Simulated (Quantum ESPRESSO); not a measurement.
# CsH (Fm-3m): interpolated phonons against the q mesh

Wanted: the dispersion of CsH (Fm-3m) from q meshes of several sizes.

Method: DFT LDA, scalar-relativistic, plane waves, PseudoDojo norm-conserving pseudopotentials, in Quantum ESPRESSO 7.5.

The database entry behind the starting cell differs from later determinations by our own check (0.1 to 0.3 % short, probably kX units), so it need not match the best structure at ambient conditions.

**1. The starting structure**

It takes space group Fm-3m (No. 225, cubic). Conventional cell: a = 6.376 Å, b = 6.376 Å, c = 6.376 Å, α = 90.00°, β = 90.00°, γ = 90.00°. Cs has 6 H at 3.19 Å nearest. H has 6 Cs at 3.19 Å nearest. Farther neighbours are not listed.

**2. A probe with smearing**

Before anything dear is run, a loose run with smearing shows whether this is a metal and how far the cell is from rest.

probe.in reads:

```
 &control
    calculation='scf',
    prefix='x',
    outdir='./tmp',
    pseudo_dir='./pseudo',
    tprnfor=.true.,
    tstress=.true.,
    verbosity='high',
 /
 &system
    ibrav=2,
    celldm(1)=12.04889377,
    nat=2,
    ntyp=2,
    ecutwfc=74.0,
    occupations='smearing',
    smearing='gaussian',
    degauss=0.01,
 /
 &electrons
    conv_thr=1.0d-07,
    mixing_beta=0.7,
    electron_maxstep=100,
 /
ATOMIC_SPECIES
 Cs    132.9055  Cs.upf
 H       1.0080  H.upf
ATOMIC_POSITIONS crystal
 Cs     0.000000000   0.000000000   0.000000000
 H      0.500000000   0.500000000   0.500000000
K_POINTS automatic
 6 6 6 0 0 0
```

On the command line:

```bash
OMP_NUM_THREADS=1 mpirun -n 2 pw.x -nk 2 -in probe.in > probe.out
```

Output:

```text
[banners, grids, parts of the stress and lines that vanish by symmetry left out]
Program PWSCF v.7.5
     bravais-lattice index     =            2
     lattice parameter (alat)  =      12.0489  a.u.
[...]
kinetic-energy cutoff     =      74.0000  Ry
     charge density cutoff     =     296.0000  Ry
     scf convergence threshold =      1.0E-07
[...]
Exchange-correlation= SLA  PW   NOGX NOGC
                           (   1   4   0   0   0   0   0)
[...]
48 Sym. Ops., with inversion, found
[...]
(     0          1          0      )
                  (     0          0          1      )
[...]
(  0.0000000  1.0000000  0.0000000 )
                  (  0.0000000  0.0000000  1.0000000 )
[...]
(     1          0         -1      )
                  (     0          0         -1      )
[...]
(  0.0000000 -1.0000000  0.0000000 )
[...]
(     0          1         -1      )
                  (     0          1          0      )
[...]
( -1.0000000  0.0000000  0.0000000 )
                  (  0.0000000  1.0000000  0.0000000 )
[...]
number of k points=    16  Gaussian smearing, width (Ry)=  0.0100
[...]
End of self-consistent calculation
[...]
the Fermi energy is     4.0661 ev
!    total energy              =     -48.05399147 Ry
[...]
convergence has been achieved in   6 iterations
[...]
atom    1 type  1   force =    -0.00000000   -0.00000000   -0.00000000
     atom    2 type  2   force =     0.00000000    0.00000000    0.00000000
[...]
Total force =     0.000000     Total SCF correction =     0.000000
[...]
total   stress  (Ry/bohr**3)                   (kbar)     P=      -12.76
[...]
XML data file, charge density, pseudopotentials, collected wavefunctions

   JOB DONE.
```

Elapsed: 5.4 s, on 2 MPI ranks of Intel Xeon Platinum 8559C (Emerald Rapids), shared host; 10 s of CPU time.

This step gave:

```
volume per atom   : 32.40 Å³
pressure          : -1.276 GPa
gap on the k-mesh : 1.956 eV
```

A gap of 2.0 eV opens on this mesh, so the crystal is taken as an insulator; the start stands at -1.3 GPa.

**3. Relaxation**

The harmonic expansion starts where the forces on the atoms vanish, and stress shifts the frequencies, so cell and atoms are relaxed with tight thresholds.

relax.in reads:

```
 &control
    calculation='vc-relax',
    prefix='x',
    outdir='./tmp',
    pseudo_dir='./pseudo',
    tprnfor=.true.,
    tstress=.true.,
    forc_conv_thr=2.0d-05,
    etot_conv_thr=1.0d-07,
    nstep=40,
 /
 &system
    ibrav=2,
    celldm(1)=12.04889377,
    nat=2,
    ntyp=2,
    ecutwfc=74.0,
    occupations='fixed',
    nbnd=7,
 /
 &electrons
    conv_thr=1.0d-11,
    mixing_beta=0.7,
    electron_maxstep=100,
 /
 &ions
 /
 &cell
    press_conv_thr=0.1,
 /
ATOMIC_SPECIES
 Cs    132.9055  Cs.upf
 H       1.0080  H.upf
ATOMIC_POSITIONS crystal
 Cs     0.000000000   0.000000000   0.000000000
 H      0.500000000   0.500000000   0.500000000
K_POINTS automatic
 6 6 6 0 0 0
```

On the command line:

```bash
OMP_NUM_THREADS=1 mpirun -n 2 pw.x -nk 2 -in relax.in > relax.out
```

Output:

```text
[banners, grids, parts of the stress and lines that vanish by symmetry left out]
[banner, memory and clock lines left out]
Program PWSCF v.7.5

[...]
kinetic-energy cutoff     =      74.0000  Ry
     charge density cutoff     =     296.0000  Ry
     scf convergence threshold =      1.0E-11
[...]
energy convergence thresh.=      1.0E-07
     force convergence thresh. =      2.0E-05
     press convergence thresh. =      1.0E-01
     Exchange-correlation= SLA  PW   NOGX NOGC
                           (   1   4   0   0   0   0   0)
[...]
48 Sym. Ops., with inversion, found
[...]
number of k points=    16
[...]
c_bands:  1 eigenvalues not converged
[...]
End of self-consistent calculation
[...]
highest occupied, lowest unoccupied level (ev):     3.1190    5.0755
!    total energy              =     -48.05399149 Ry
[...]
convergence has been achieved in  10 iterations
[...]
atom    1 type  1   force =    -0.00000000   -0.00000000    0.00000000
     atom    2 type  2   force =     0.00000000    0.00000000   -0.00000000
     Total force =     0.000000     Total SCF correction =     0.000000
[...]
total   stress  (Ry/bohr**3)                   (kbar)     P=      -12.67
[...]
number of bfgs steps    =   0
[...]
CELL_PARAMETERS (alat= 12.04889377)
[...]
ATOMIC_POSITIONS (crystal)
Cs               0.0000000000        0.0000000000       -0.0000000000
H                0.5000000000        0.5000000000        0.5000000000
[...]
New effective cutoffs (rho, wfc):  297.14   74.32
[...]
End of self-consistent calculation
[...]
highest occupied, lowest unoccupied level (ev):     3.1706    5.1188
!    total energy              =     -48.05422998 Ry
[...]
convergence has been achieved in   5 iterations
[...]
atom    1 type  1   force =    -0.00000000   -0.00000000    0.00000000
     atom    2 type  2   force =    -0.00000000   -0.00000000    0.00000000
     Total force =     0.000000     Total SCF correction =     0.000000
[...]
total   stress  (Ry/bohr**3)                   (kbar)     P=      -12.21
[...]
number of bfgs steps    =   1
[...]
WARNING: bfgs curvature condition failed, Theta= 0.834
[...]
CELL_PARAMETERS (alat= 12.04889377)
[...]
ATOMIC_POSITIONS (crystal)
Cs               0.0000000000        0.0000000000       -0.0000000000
H                0.5000000000        0.5000000000        0.5000000000
[...]
New effective cutoffs (rho, wfc):  299.08   74.80
[...]
End of self-consistent calculation
[...]
highest occupied, lowest unoccupied level (ev):     3.2491    5.1845
!    total energy              =     -48.05456904 Ry
[...]
convergence has been achieved in   7 iterations
[...]
atom    1 type  1   force =     0.00000000    0.00000000    0.00000000
     atom    2 type  2   force =     0.00000000    0.00000000    0.00000000
     Total force =     0.000000     Total SCF correction =     0.000000
[...]
total   stress  (Ry/bohr**3)                   (kbar)     P=      -11.50
[...]
number of bfgs steps    =   2
[...]
CELL_PARAMETERS (alat= 12.04889377)
[...]
ATOMIC_POSITIONS (crystal)
[...]
New effective cutoffs (rho, wfc):  302.01   75.53
[...]
End of self-consistent calculation
[...]
convergence has been achieved in   9 iterations
[...]
atom    1 type  1   force =     0.00000000    0.00000000    0.00000000
     atom    2 type  2   force =    -0.00000000   -0.00000000   -0.00000000
     Total force =     0.000000     Total SCF correction =     0.000000
[...]
total   stress  (Ry/bohr**3)                   (kbar)     P=       -5.39
[...]
number of bfgs steps    =   5
[...]
New effective cutoffs (rho, wfc):  324.24   81.09
[...]
highest occupied, lowest unoccupied level (ev):     4.3116    6.0597
!    total energy              =     -48.05664465 Ry
[...]
convergence has been achieved in   7 iterations
[...]
atom    1 type  1   force =    -0.00000000   -0.00000000   -0.00000000
     atom    2 type  2   force =    -0.00000000    0.00000000   -0.00000000
     Total force =     0.000000     Total SCF correction =     0.000000
[...]
total   stress  (Ry/bohr**3)                   (kbar)     P=        0.22
[...]
number of bfgs steps    =   6
[...]
New effective cutoffs (rho, wfc):  323.83   80.99
[...]
highest occupied, lowest unoccupied level (ev):     4.2936    6.0451
!    total energy              =     -48.05664515 Ry
[...]
convergence has been achieved in   6 iterations
[...]
atom    1 type  1   force =     0.00000000   -0.00000000    0.00000000
     atom    2 type  2   force =    -0.00000000   -0.00000000    0.00000000
     Total force =     0.000000     Total SCF correction =     0.000000
[...]
total   stress  (Ry/bohr**3)                   (kbar)     P=       -0.01
[...]
number of bfgs steps    =   7
[...]
CELL_PARAMETERS (alat= 12.04889377)
[...]
ATOMIC_POSITIONS (crystal)
[...]
New effective cutoffs (rho, wfc):  323.85   81.00
[...]
End of self-consistent calculation
[...]
highest occupied, lowest unoccupied level (ev):     4.2948    6.0460
!    total energy              =     -48.05664515 Ry
[...]
convergence has been achieved in   3 iterations
[...]
atom    1 type  1   force =     0.00000000   -0.00000000   -0.00000000
     atom    2 type  2   force =     0.00000000    0.00000000    0.00000000
     Total force =     0.000000     Total SCF correction =     0.000000
[...]
total   stress  (Ry/bohr**3)                   (kbar)     P=       -0.00
[...]
bfgs converged in   9 scf cycles and   8 bfgs steps
[...]
End of BFGS Geometry Optimization
     Final enthalpy           =     -48.0566451521 Ry
     File ./tmp/x.bfgs deleted, as requested
[...]
CELL_PARAMETERS (alat= 12.04889377)
[...]
ATOMIC_POSITIONS (crystal)
Cs               0.0000000000        0.0000000000       -0.0000000000
H                0.5000000000        0.5000000000        0.5000000000
[...]
Final scf calculation at the relaxed structure.
[...]
kinetic-energy cutoff     =      74.0000  Ry
     charge density cutoff     =     296.0000  Ry
     scf convergence threshold =      1.0E-13
[...]
press convergence thresh. =      1.0E-01
     Exchange-correlation= SLA  PW   NOGX NOGC
                           (   1   4   0   0   0   0   0)
[...]
48 Sym. Ops., with inversion, found
[...]
number of k points=    16
[...]
c_bands:  1 eigenvalues not converged
     c_bands:  1 eigenvalues not converged
     c_bands:  1 eigenvalues not converged
[...]
End of self-consistent calculation
[...]
highest occupied, lowest unoccupied level (ev):     4.2948    6.0460
!    total energy              =     -48.05663545 Ry
[...]
convergence has been achieved in  13 iterations
[...]
atom    1 type  1   force =     0.00000000   -0.00000000    0.00000000
     atom    2 type  2   force =    -0.00000000    0.00000000   -0.00000000
     Total force =     0.000000     Total SCF correction =     0.000000
[...]
total   stress  (Ry/bohr**3)                   (kbar)     P=       -0.04
[...]
XML data file, charge density, pseudopotentials, collected wavefunctions
```

Elapsed: 46 s, on 2 MPI ranks; 85 s of CPU time.

Relaxation path:

```csv
step,energy less that of the first step (eV),largest force (eV/Å),pressure (GPa),volume (Å³)
1,0.0000,0.0000,-1.27,64.80
2,-0.0032,0.0000,-1.22,64.38
3,-0.0079,0.0000,-1.15,63.76
4,-0.0142,0.0000,-1.04,62.83
5,-0.0223,0.0000,-0.85,61.46
6,-0.0311,0.0000,-0.54,59.44
7,-0.0361,0.0000,0.02,56.48
8,-0.0361,0.0000,0.00,56.59
9,-0.0361,0.0000,0.00,56.59
10,-0.0360,0.0000,0.00,56.59
```

```csv
"conventional cell, symmetrised",before,after,change
a (Å),6.376,6.094,-4.4 %
b (Å),6.376,6.094,-4.4 %
c (Å),6.376,6.094,-4.4 %
volume (Å³/atom),32.40,28.29,-12.7 %
```

Final coordinates:

```cif
data_structure
_symmetry_space_group_name_H-M 'P 1'
_symmetry_Int_Tables_number 1
_cell_length_a 4.3093
_cell_length_b 4.3093
_cell_length_c 4.3093
_cell_angle_alpha 60.000
_cell_angle_beta 60.000
_cell_angle_gamma 60.000
_cell_volume 56.59
loop_
_atom_site_label
_atom_site_type_symbol
_atom_site_fract_x
_atom_site_fract_y
_atom_site_fract_z
_atom_site_occupancy
Cs1 Cs 0.00000 0.00000 0.00000 1
H2 H 0.50000 0.50000 0.50000 1
```

The last row of the table of steps is pw.x's closing run on a basis chosen anew for the final cell, so its energy can jump.

Numbers from this step:

```yaml
volume_per_atom: 28.29 Å³
pressure: -0.004 GPa
gap_on_the_k_mesh: 1.751 eV
```

The volume changes by -12.7 % from the cell with which this run began.

**4. Ground state**

The response is built on this ground state, so it is converged far tighter than an energy would need. With a gap, occupations are fixed, which also allows the response to an electric field.

scf.in reads:

```
 &control
    calculation='scf',
    prefix='x',
    outdir='./tmp',
    pseudo_dir='./pseudo',
    tprnfor=.true.,
    tstress=.true.,
 /
 &system
    ibrav=2,
    celldm(1)=11.51652031,
    nat=2,
    ntyp=2,
    ecutwfc=74.0,
    occupations='fixed',
    nbnd=7,
 /
 &electrons
    conv_thr=1.0d-12,
    mixing_beta=0.7,
    electron_maxstep=100,
 /
ATOMIC_SPECIES
 Cs    132.9055  Cs.upf
 H       1.0080  H.upf
ATOMIC_POSITIONS crystal
 Cs     0.000000000   0.000000000   0.000000000
 H      0.500000000   0.500000000   0.500000000
K_POINTS automatic
 6 6 6 0 0 0
```

On the command line:

```bash
OMP_NUM_THREADS=1 mpirun -n 2 pw.x -nk 2 -in scf.in > scf.out
```

Output:

```text
[banners, grids, parts of the stress and lines that vanish by symmetry left out]
[banner, memory and clock lines left out]
Program PWSCF v.7.5

[...]
kinetic-energy cutoff     =      74.0000  Ry
     charge density cutoff     =     296.0000  Ry
     scf convergence threshold =      1.0E-12
[...]
Exchange-correlation= SLA  PW   NOGX NOGC
                           (   1   4   0   0   0   0   0)
[...]
48 Sym. Ops., with inversion, found
[...]
number of k points=    16
[...]
End of self-consistent calculation
[...]
highest occupied, lowest unoccupied level (ev):     4.2948    6.0460
!    total energy              =     -48.05663545 Ry
[...]
convergence has been achieved in   9 iterations
[...]
atom    1 type  1   force =     0.00000000    0.00000000   -0.00000000
     atom    2 type  2   force =    -0.00000000   -0.00000000    0.00000000
     Total force =     0.000000     Total SCF correction =     0.000000
[...]
total   stress  (Ry/bohr**3)                   (kbar)     P=       -0.04
[...]
XML data file, charge density, pseudopotentials, collected wavefunctions
```

The job ended after 7.5 s (2 MPI ranks; 12 s of CPU time).

The cell stands at -0.004 GPa, close enough for phonons.

(Part 1 of 4 ends here.)

[Host names and launcher messages were left out of these logs when they were recorded.]

[Logs are printed without paths, hosts, clocks, repeated set-up lines and the standing remarks that a program may print on its own settings, such as how far it seeks lower states.]

[Hosts, paths, dates, database ids (printed as entryN), source tags and the programs' standing remarks are cut or masked in the printed files.]
